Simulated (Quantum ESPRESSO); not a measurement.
# Bands by layer and vacuum level of monolayer H-MoS2, part 8 of 11

Aim: the bands that angle-resolved photoemission would see on monolayer H-MoS2, and the vacuum level.

What experiments report for this system:
- Band energy, valence band maximum at K above that at Gamma: 0.16 eV (scanning tunnelling spectroscopy; monolayer grown on HOPG; 77 K; Difference of STS thresholds assigned to K and Gamma; monolayer on graphite). “Determination of band alignment in the single-layer MoS2/WSe2 heterojunction”, 2015, pmc:4518320.
- Spin–orbit splitting, valence band splitting at K: 144 meV (ARPES, EDC fit, hv=31 eV; MBE-grown epitaxial monolayer islands on graphene/Ir(111); 20 K; From a fit to the energy distribution curve at K; supported on graphene/Ir(111)). “Narrow photoluminescence peak of epitaxial MoS2 on graphene/Ir(111)”, 2018, arxiv:1809.01886.
- Spin–orbit splitting, valence band splitting at K: 149 meV (nano-ARPES; CVD-grown monolayer transferred onto Au film, annealed in UHV; monolayer transferred onto Au film, substrate interaction renormalizes the bands; not freestanding). “Spectral functions of CVD grown MoS2 monolayers after chemical transfer onto Au surface”, 2020, arxiv:2008.02548.

Quantum ESPRESSO 7.5; DFT, PBE, plane waves, ultrasoft GBRV pseudopotentials, scalar-relativistic (the session's first sound run).

So far. Step 2 (The crystal that the slab is cut from: self-consistent …): At this level the gap is 0.89 eV on the k-mesh of the self-consistent run, which can miss the band edges.

## 10. With spin–orbit coupling: planar potential

Level of this step: DFT, PBE, plane waves, norm-conserving PseudoDojo pseudopotentials, with spin-orbit coupling (Quantum ESPRESSO).

pp.x writes the bare plus Hartree potential and average.x takes its planar mean, whose flat part in the vacuum is the vacuum level.

The input, pp.in:

```
&inputpp
  prefix = 'pes'
  outdir = './tmp'
  filplot = 'v.dat'
  plot_num = 11
/
```

The input, average.in:

```
1
v.dat
1.0
400
3
3.779
```

Started as:

```
$ OMP_NUM_THREADS=1 pp.x -in pp.in > pp.out
$ OMP_NUM_THREADS=1 average.x < average.in > average.out
```

Output:

```text
[banner, memory and clock lines left out]
Program POST-PROC v.7.5 starts

          URL

     ./tmp/pes.save/

     IMPORTANT: XC functional enforced from input :
     Exchange-correlation= PBE
                           (   1   4   3   4   0   0   0)
     Any further DFT definition will be discarded
     Please, verify this is what you really want

     G-vector sticks info

     Calling punch_plot, plot_num =  11
     Writing data to file  v.dat
     Message from routine chdens:
     namelist plot not found or invalid, exiting
```

Run time: 1.6 s. Hardware: 1 MPI rank of Arm Neoverse V1, shared host.

Numbers from this step:

| Quantity | Value |
| --- | --- |
| ionisation potential, upper face | 5.865 eV |
| upper vacuum level less the lowest empty level (Kohn–Sham affinity) | 4.220 eV |
| ionisation potential, lower face | 5.865 eV |

From the valence-band maximum. Table of planar mean, electrostatic potential by z:

z (Å), planar mean, electrostatic potential (eV) and a bar from the least value:
```
      0.0        5.9 ##############################
      0.5        5.9 ##############################
      1.0        5.9 ##############################
      1.5        5.9 ##############################
      2.0        5.9 ##############################
      2.5        5.9 ##############################
      3.0        5.9 ##############################
      3.5        5.9 ##############################
      4.0        5.9 ##############################
      4.5        5.9 ##############################
      5.0        5.8 ##############################
      5.5        5.8 ##############################
      6.0        5.4 ##############################
      6.5        3.7 ############################
      7.0       -3.9 ######################
      7.5      -13.5 ##############
      8.0       -7.2 ###################
      8.5      -10.6 #################
      9.0      -31.4 
      9.5      -15.9 ############
     10.0       -5.9 #####################
     10.5      -13.1 ###############
     11.0       -7.3 ###################
     11.5        2.6 ###########################
     12.0        5.2 #############################
     12.5        5.7 ##############################
     13.0        5.8 ##############################
     13.5        5.9 ##############################
     14.0        5.9 ##############################
     14.5        5.9 ##############################
     15.0        5.9 ##############################
     15.5        5.9 ##############################
     16.0        5.9 ##############################
     16.5        5.9 ##############################
     17.0        5.9 ##############################
     17.5        5.9 ##############################
     18.0        5.9 ##############################
```

## 11. With spin–orbit coupling

The bands are solved at chosen points on the fixed potential.

The input, bands.in:

```
&control
  calculation = 'bands'
  prefix = 'pes'
  outdir = './tmp'
  pseudo_dir = './pp'
  verbosity = 'high'
/
&system
  ibrav = 0
  nat = 3
  ntyp = 2
  ecutwfc = 80.0
  ecutrho = 320.0
  occupations = 'smearing'
  nbnd = 42
  smearing = 'fd'
  degauss = 0.00147
  noncolin = .true.
  lspinorb = .true.
/
&electrons
  conv_thr = 3e-09
  mixing_beta = 0.3
  electron_maxstep = 120
  mixing_mode = 'local-TF'
  diago_full_acc = .true.
/
ATOMIC_SPECIES
S 32.0600 S.upf
Mo 95.9500 Mo.upf
CELL_PARAMETERS angstrom
 3.168999940 0.000000000 0.000000000
 -1.584499970 2.744433170 0.000000000
 0.000000000 0.000000000 18.130295470
ATOMIC_POSITIONS crystal
S 0.666666670 0.333333330 0.586144250
Mo 0.333333330 0.666666670 0.500000000
S 0.666666670 0.333333330 0.413855750
K_POINTS crystal
61
 0.33333333 0.33333333 0.00000000 1
 0.31666667 0.31666667 0.00000000 1
 0.30000000 0.30000000 0.00000000 1
 0.28333333 0.28333333 0.00000000 1
 0.26666667 0.26666667 0.00000000 1
 0.25000000 0.25000000 0.00000000 1
 ! [... 53 more points ...]
 0.34166667 0.31666667 0.00000000 1
 0.33333333 0.33333333 0.00000000 1
```

Started as:

```
$ OMP_NUM_THREADS=1 mpirun -n 8 pw.x -nk 8 -in bands.in > bands.out
```

Output:

```text
[banner, memory and clock lines left out]
Program PWSCF v.7.5 starts

          URL

     Atomic positions and unit cell read from directory:
     ./tmp/pes.save/

     Message from routine setup:
     using ibrav=0 with symmetry is DISCOURAGED, use correct ibrav instead

     G-vector sticks info

     bravais-lattice index     =            0
     lattice parameter (alat)  =       5.9885  a.u.
     unit-cell volume          =    1064.0851 (a.u.)^3
     number of atoms/cell      =            3
     number of atomic types    =            2
     number of electrons       =        26.00
     number of Kohn-Sham states=           42
     kinetic-energy cutoff     =      80.0000  Ry
     charge density cutoff     =     320.0000  Ry
     Exchange-correlation= PBE
                           (   1   4   3   4   0   0   0)
     Non magnetic calculation with spin-orbit

     celldm(1)=   5.988542  celldm(2)=   0.000000  celldm(3)=   0.000000
     celldm(4)=   0.000000  celldm(5)=   0.000000  celldm(6)=   0.000000

     crystal axes: (cart. coord. in units of alat)
               a(1) = (   1.000000   0.000000   0.000000 )
               a(2) = (  -0.500000   0.866025   0.000000 )
               a(3) = (   0.000000   0.000000   5.721141 )

     reciprocal axes: (cart. coord. in units 2 pi/alat)
               b(1) = (  1.000000  0.577351 -0.000000 )
               b(2) = (  0.000000  1.154701  0.000000 )
               b(3) = (  0.000000 -0.000000  0.174790 )

     PseudoPot. # 1 for S  read from file:
     ./pp/S.upf
     Pseudo is Norm-conserving + core correction, Zval =  6.0
     Generated using ONCVPSP code by D. R. Hamann
     Using radial grid of 1146 points, 10 beta functions with:
                l(1) =   0
                l(2) =   0
                l(3) =   1
                l(4) =   1
                l(5) =   1
                l(6) =   1
                l(7) =   2
                l(8) =   2
                l(9) =   2
               l(10) =   2

     PseudoPot. # 2 for Mo read from file:
     ./pp/Mo.upf
     Pseudo is Norm-conserving + core correction, Zval = 14.0
     Generated using ONCVPSP code by D. R. Hamann
     Using radial grid of 1640 points, 10 beta functions with:
                l(1) =   0
                l(2) =   0
                l(3) =   1
                l(4) =   1
                l(5) =   1
                l(6) =   1
                l(7) =   2
                l(8) =   2
                l(9) =   2
               l(10) =   2

     atomic species   valence    mass     pseudopotential
     S                 6.00    32.06000     S ( 1.00)
     Mo               14.00    95.95000     Mo( 1.00)

     12 Sym. Ops. (no inversion) found

                                    s                        frac. trans.

      isym =  1     identity

 cryst.   s( 1) = (     1          0          0      )
                  (     0          1          0      )
                  (     0          0          1      )

 cart.    s( 1) = (  1.0000000  0.0000000  0.0000000 )
                  (  0.0000000  1.0000000  0.0000000 )
                  (  0.0000000  0.0000000  1.0000000 )

      isym =  2     180 deg rotation - cart. axis [0,1,0]

 cryst.   s( 2) = (    -1          0          0      )
                  (     1          1          0      )
                  (     0          0         -1      )

 cart.    s( 2) = ( -1.0000000  0.0000000  0.0000000 )
                  (  0.0000000  1.0000000  0.0000000 )
                  (  0.0000000  0.0000000 -1.0000000 )

      isym =  3     120 deg rotation - cryst. axis [0,0,1]

 cryst.   s( 3) = (     0          1          0      )
                  (    -1         -1          0      )
                  (     0          0          1      )

 cart.    s( 3) = ( -0.5000000 -0.8660258  0.0000000 )
                  (  0.8660250 -0.5000000  0.0000000 )
                  (  0.0000000  0.0000000  1.0000000 )

      isym =  4     120 deg rotation - cryst. axis [0,0,-1]

 cryst.   s( 4) = (    -1         -1          0      )
                  (     1          0          0      )
                  (     0          0          1      )

 cart.    s( 4) = ( -0.5000000  0.8660258  0.0000000 )
                  ( -0.8660250 -0.5000000  0.0000000 )
                  (  0.0000000  0.0000000  1.0000000 )

      isym =  5     180 deg rotation - cryst. axis [1,-1,0]

 cryst.   s( 5) = (     0         -1          0      )
[...]
cart.    s( 5) = (  0.5000000 -0.8660258  0.0000000 )
[...]
isym =  6     180 deg rotation - cryst. axis [2,1,0]

 cryst.   s( 6) = (     1          1          0      )
[...]
cart.    s( 6) = (  0.5000000  0.8660258  0.0000000 )
[...]
isym =  7     inv. 180 deg rotation - cart. axis [0,0,1]

 cryst.   s( 7) = (     1          0          0      )
[...]
cart.    s( 7) = (  1.0000000  0.0000000  0.0000000 )
[...]
isym =  8     inv. 180 deg rotation - cart. axis [1,0,0]

 cryst.   s( 8) = (    -1          0          0      )
[...]
cart.    s( 8) = ( -1.0000000  0.0000000  0.0000000 )
[...]
isym =  9     inv.  60 deg rotation - cryst. axis [0,0,1]

 cryst.   s( 9) = (    -1         -1          0      )
[...]
cart.    s( 9) = ( -0.5000000  0.8660258  0.0000000 )
[...]
isym = 10     inv.  60 deg rotation - cryst. axis [0,0,-1]

 cryst.   s(10) = (     0          1          0      )
[...]
cart.    s(10) = ( -0.5000000 -0.8660258  0.0000000 )
[...]
isym = 11     inv. 180 deg rotation - cryst. axis [0,1,0]

 cryst.   s(11) = (     1          1          0      )
                  (     0         -1          0      )
                  (     0          0          1      )

 cart.    s(11) = (  0.5000000  0.8660258  0.0000000 )
                  (  0.8660250 -0.5000000  0.0000000 )
                  (  0.0000000  0.0000000  1.0000000 )

      isym = 12     inv. 180 deg rotation - cryst. axis [1,1,0]

 cryst.   s(12) = (     0         -1          0      )
                  (    -1          0          0      )
                  (     0          0          1      )

 cart.    s(12) = (  0.5000000 -0.8660258  0.0000000 )
                  ( -0.8660250 -0.5000000  0.0000000 )
                  (  0.0000000  0.0000000  1.0000000 )

   Cartesian axes

     site n.     atom                  positions (alat units)
         1        S      tau(   1) = (   0.5000000   0.2886750   3.3534139  )
         2        Mo     tau(   2) = (  -0.0000000   0.5773500   2.8605705  )
[...]
3        S      tau(   3) = (  0.6666667  0.3333333  0.4138558  )

     number of k points=    61  Fermi-Dirac smearing, width (Ry)=  0.0015
                       cart. coord. in units 2pi/alat
        k(    1) = (   0.3333333   0.5773505   0.0000000), wk =   0.0163934
        k(    2) = (   0.3166667   0.5484830   0.0000000), wk =   0.0163934
        k(    3) = (   0.3000000   0.5196155   0.0000000), wk =   0.0163934
        k(    4) = (   0.2833333   0.4907480   0.0000000), wk =   0.0163934
        k(    5) = (   0.2666667   0.4618804   0.0000000), wk =   0.0163934
        k(    6) = (   0.2500000   0.4330129   0.0000000), wk =   0.0163934
        k(    7) = (   0.2333333   0.4041454   0.0000000), wk =   0.0163934
        k(    8) = (   0.2166667   0.3752779   0.0000000), wk =   0.0163934
        k(    9) = (   0.2000000   0.3464103   0.0000000), wk =   0.0163934
        k(   10) = (   0.1833333   0.3175428   0.0000000), wk =   0.0163934
        k(   11) = (   0.1666667   0.2886753   0.0000000), wk =   0.0163934
        k(   12) = (   0.1500000   0.2598077   0.0000000), wk =   0.0163934
        k(   13) = (   0.1333333   0.2309402   0.0000000), wk =   0.0163934
        k(   14) = (   0.1166667   0.2020727   0.0000000), wk =   0.0163934
        k(   15) = (   0.1000000   0.1732052   0.0000000), wk =   0.0163934
        k(   16) = (   0.0833333   0.1443376   0.0000000), wk =   0.0163934
[...]
cryst. coord.
[...]
k(   54) = (   0.3916667   0.2166667   0.0000000), wk =   0.0163934
        k(   55) = (   0.3833333   0.2333333   0.0000000), wk =   0.0163934
        k(   56) = (   0.3750000   0.2500000   0.0000000), wk =   0.0163934
        k(   57) = (   0.3666667   0.2666667   0.0000000), wk =   0.0163934
        k(   58) = (   0.3583333   0.2833333   0.0000000), wk =   0.0163934
        k(   59) = (   0.3500000   0.3000000   0.0000000), wk =   0.0163934
        k(   60) = (   0.3416667   0.3166667   0.0000000), wk =   0.0163934
        k(   61) = (   0.3333333   0.3333333   0.0000000), wk =   0.0163934

     Dense  grid:   102711 G-vectors     FFT dimensions: (  36,  36, 200)

     Dynamical RAM for                 wfc:      16.48 MB

     Dynamical RAM for     wfc (w. buffer):      16.48 MB

     Dynamical RAM for           str. fact:       3.13 MB

     Dynamical RAM for           local pot:       0.00 MB

     Dynamical RAM for          nlocal pot:      20.01 MB

     Dynamical RAM for                qrad:       7.52 MB

     Dynamical RAM for          rho,v,vnew:      42.54 MB

     Dynamical RAM for           G-vectors:       6.66 MB

     Dynamical RAM for          h,s,v(r/c):       0.32 MB

     Dynamical RAM for          <psi|beta>:       0.13 MB

     Dynamical RAM for                 psi:      32.96 MB

     Dynamical RAM for                hpsi:      32.96 MB

     Dynamical RAM for      wfcinit/wfcrot:      24.76 MB

     The potential is recalculated from file :
     ./tmp/pes.save/charge-density

     Starting wfcs are   36 randomized atomic wfcs +    6 random wfcs

     Band Structure Calculation
     Davidson diagonalization with overlap

     Computing kpt #:     1  of     8 on this pool

     Computing kpt #:     2  of     8 on this pool

     Computing kpt #:     3  of     8 on this pool

     Computing kpt #:     4  of     8 on this pool

     Computing kpt #:     5  of     8 on this pool

     Computing kpt #:     6  of     8 on this pool

     Computing kpt #:     7  of     8 on this pool

     Computing kpt #:     8  of     8 on this pool

     ethr =  1.15E-11,  avg # of iterations = 56.7

     End of band structure calculation

          k = 0.3333 0.5774 0.0000 ( 12822 PWs)   bands (ev):

   -61.1896 -61.1896 -37.1026 -37.0782 -34.6956 -34.6454 -34.5808 -34.5649
   -12.3906 -12.3269 -12.3028 -12.2989  -5.8580  -5.8512  -5.0386  -5.0031
    -4.5304  -4.4716  -3.9727  -3.9549  -3.3192  -3.2692  -2.5855  -2.5621
    -0.4884  -0.3412   1.3040   1.3069   2.6429   2.6750   3.1173   3.2590
     4.4980   4.5814   6.7877   6.9075   7.1970   7.2003   9.1819   9.1900
    10.0284  10.0567

          k = 0.3167 0.5485 0.0000 ( 12810 PWs)   bands (ev):

   -61.1897 -61.1897 -37.1020 -37.0779 -34.6951 -34.6465 -34.5785 -34.5638
   -12.4007 -12.3378 -12.3082 -12.3042  -5.8390  -5.8321  -5.1240  -5.0890
    -4.4385  -4.3846  -3.9484  -3.9362  -3.3449  -3.2981  -2.5518  -2.5322
    -0.5171  -0.3736   1.3417   1.3429   2.6541   2.6845   3.0824   3.2230
     4.4794   4.5612   6.7548   6.8498   7.2827   7.3106   9.1357   9.1437
     9.9400   9.9667

          k = 0.3000 0.5196 0.0000 ( 12824 PWs)   bands (ev):

   -61.1903 -61.1903 -37.1002 -37.0768 -34.6934 -34.6487 -34.5727 -34.5608
   -12.4335 -12.3729 -12.3250 -12.3209  -5.7804  -5.7730  -5.2753  -5.2453
    -4.2635  -4.2212  -3.8841  -3.8794  -3.4129  -3.3725  -2.4603  -2.4487
    -0.5996  -0.4650   1.4375   1.4486   2.6796   2.7034   2.9785   3.1137
     4.4307   4.5075   6.7482   6.8188   7.4487   7.5001   8.9979   9.0051
     9.7066   9.7267

          k = 0.2833 0.4907 0.0000 ( 12832 PWs)   bands (ev):

   -61.1913 -61.1913 -37.0970 -37.0748 -34.6898 -34.6501 -34.5649 -34.5564
[...]
9.4072   9.4164

          k = 0.2667 0.4619 0.0000 ( 12832 PWs)   bands (ev):

[...]
9.1154   9.1218

          k = 0.2500 0.4330 0.0000 ( 12821 PWs)   bands (ev):

[...]
8.9117   8.9407

          k = 0.2333 0.4041 0.0000 ( 12843 PWs)   bands (ev):

[...]
8.8379   8.8675

          k = 0.2167 0.3753 0.0000 ( 12861 PWs)   bands (ev):

[...]
8.6601   8.6644

          k = 0.2000 0.3464 0.0000 ( 12875 PWs)   bands (ev):

[...]
8.3625   8.3652

          k = 0.1833 0.3175 0.0000 ( 12875 PWs)   bands (ev):

[...]
8.3186   8.3393

          k = 0.1667 0.2887 0.0000 ( 12879 PWs)   bands (ev):

[...]
8.5481   8.5615

          k = 0.1500 0.2598 0.0000 ( 12881 PWs)   bands (ev):

[...]
8.6571   8.6573

          k = 0.1333 0.2309 0.0000 ( 12883 PWs)   bands (ev):

[...]
8.4719   8.4719

          k = 0.1167 0.2021 0.0000 ( 12877 PWs)   bands (ev):

[...]
8.1664   8.1686

          k = 0.1000 0.1732 0.0000 ( 12901 PWs)   bands (ev):

[...]
7.7199   7.7243

          k = 0.0833 0.1443 0.0000 ( 12917 PWs)   bands (ev):

[...]
7.2890   7.2927

[...]
k = 0.3917 0.4763 0.0000 ( 12832 PWs)   bands (ev):

[...]
9.3768   9.4162

          k = 0.3833 0.4907 0.0000 ( 12804 PWs)   bands (ev):

[...]
9.5114   9.5471

          k = 0.3750 0.5052 0.0000 ( 12796 PWs)   bands (ev):

[...]
9.6396   9.6724

          k = 0.3667 0.5196 0.0000 ( 12800 PWs)   bands (ev):

[...]
9.7584   9.7890

          k = 0.3583 0.5340 0.0000 ( 12798 PWs)   bands (ev):

[...]
9.8637   9.8929

          k = 0.3500 0.5485 0.0000 ( 12794 PWs)   bands (ev):

[...]
9.9495   9.9779

          k = 0.3417 0.5629 0.0000 ( 12816 PWs)   bands (ev):

[...]
-4.5057  -4.4492  -3.9639  -3.9482  -3.3254  -3.2762  -2.5776  -2.5551
    -0.4951  -0.3487   1.3135   1.3154   2.6464   2.6781   3.1092   3.2507
     4.4928   4.5758   6.7705   6.8795   7.2267   7.2408   9.1718   9.1799
    10.0074  10.0356

          k = 0.3333 0.5774 0.0000 ( 12822 PWs)   bands (ev):

   -61.1896 -61.1896 -37.1026 -37.0782 -34.6956 -34.6454 -34.5808 -34.5649
   -12.3906 -12.3269 -12.3028 -12.2989  -5.8580  -5.8512  -5.0386  -5.0031
    -4.5304  -4.4716  -3.9727  -3.9549  -3.3192  -3.2692  -2.5855  -2.5621
    -0.4884  -0.3412   1.3040   1.3069   2.6429   2.6750   3.1173   3.2590
     4.4980   4.5814   6.7877   6.9075   7.1970   7.2003   9.1819   9.1900
    10.0284  10.0567

     XML data file, pseudopotentials, collected wavefunctions

                                        0.00s GPU  (     470 calls)
```

It took 3.3 min on 8 MPI ranks; 26 min of CPU time.

Numbers from this step:

```yaml
gap_on_the_path: 1.645 eV
least_direct_gap_on_the_path: 1.645 eV
valence_top_on_path: -1.00e-4 eV
```

Electronic bands along the path, in eV, zero at the valence-band maximum; v1 is the highest filled band, c1 the lowest empty one:

```
  point     v4     v3     v2     v1    c1    c2    c3    c4
      K  -2.24  -2.22  -0.15   0.00  1.65  1.65  2.98  3.02
halfway  -1.12  -1.09  -0.89  -0.82  1.84  1.91  2.43  2.45
      Γ  -1.51  -1.51  -0.09  -0.09  2.69  2.69  2.77  2.77
halfway  -1.39  -1.39  -0.80  -0.80  2.11  2.11  2.33  2.33
      M  -1.02  -1.02  -0.69  -0.69  2.22  2.22  2.74  2.74
halfway  -1.96  -1.96  -0.43  -0.32  2.09  2.13  2.95  3.10
      K  -2.24  -2.22  -0.15   0.00  1.65  1.65  2.98  3.02
```

On this path the gap is direct, 1.65 eV, with the valence top at K and the conduction bottom at K.

[end of part 8 of 11]

[Logs are printed without paths, hosts, clocks, repeated set-up lines and the standing remarks that a program may print on its own settings, such as how far it seeks lower states.]

[Hosts, paths, dates, database ids (printed as entryN), source tags and the programs' standing remarks are cut or masked in the printed files.]

[Maps of the electrostatic potential energy from the unnamed code leave out the sawtooth potential of an applied field or a dipole correction, so their vacuum need not be flat; work functions include it.]
